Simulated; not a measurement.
# Direct or indirect: Cu3N (Pm-3m)

```cif
data_structure
_symmetry_space_group_name_H-M 'P 1'
_symmetry_Int_Tables_number 1
_cell_length_a 3.8070
_cell_length_b 3.8070
_cell_length_c 3.8070
_cell_angle_alpha 90.000
_cell_angle_beta 90.000
_cell_angle_gamma 90.000
_cell_volume 55.18
loop_
_atom_site_label
_atom_site_type_symbol
_atom_site_fract_x
_atom_site_fract_y
_atom_site_fract_z
_atom_site_occupancy
Cu1 Cu 0.00000 0.00000 0.50000 1
Cu2 Cu 0.00000 0.50000 0.00000 1
Cu3 Cu 0.50000 0.00000 0.00000 1
N1 N 0.00000 0.00000 0.00000 1
```

Method: PBE, independent particles, without spin-orbit coupling, line width 0.1 eV (Gaussian). The band structure gives a fundamental gap of 0.17 eV. The spectrum of vertical transitions near the edge:

| E (eV) | Im ε, E ∥ xyz |
| --- | --- |
| 0.00 | 0.00 |
| 0.12 | 0.00 |
| 0.24 | 0.00 |
| 0.36 | 0.00 |
| 0.48 | 0.00 |
| 0.60 | 0.07 |
| 0.72 | 1.43 |
| 0.84 | 4.53 |
| 0.96 | 5.98 |
| 1.08 | 6.52 |
| 1.20 | 9.14 |
| 1.32 | 16.51 |
| 1.44 | 18.25 |
| 1.56 | 15.99 |
| 1.68 | 13.98 |
| 1.80 | 12.40 |
| 1.92 | 11.13 |

(1) Is the gap direct or indirect, and about where do vertical transitions set in?

Results:

(1) Indirect, by the band path, whose least direct gap is 0.70 eV. The curves fit this: they stay near zero above 0.17 eV and rise only from about 0.7 eV, though a forbidden direct transition would look alike. Lines are broadened by 0.1 eV, which spreads the edge, and phonons, which would give weak absorption from the fundamental gap up, are left out.

Run times and hardware (PBE, Cu3N, 4 atoms, k-mesh 6×6×6, cutoff 420 eV), all on 4 threads of Intel Xeon Platinum 8488C (Sapphire Rapids), shared host:

| run | dense mesh | wall time |
| --- | --- | --- |
| SCF and bands | – | 1.2 s |
| SCF and optical response | 8×8×8 | 17 s |

[Logs are printed without paths, hosts, clocks, repeated set-up lines and the standing remarks that a program may print on its own settings, such as how far it seeks lower states.]
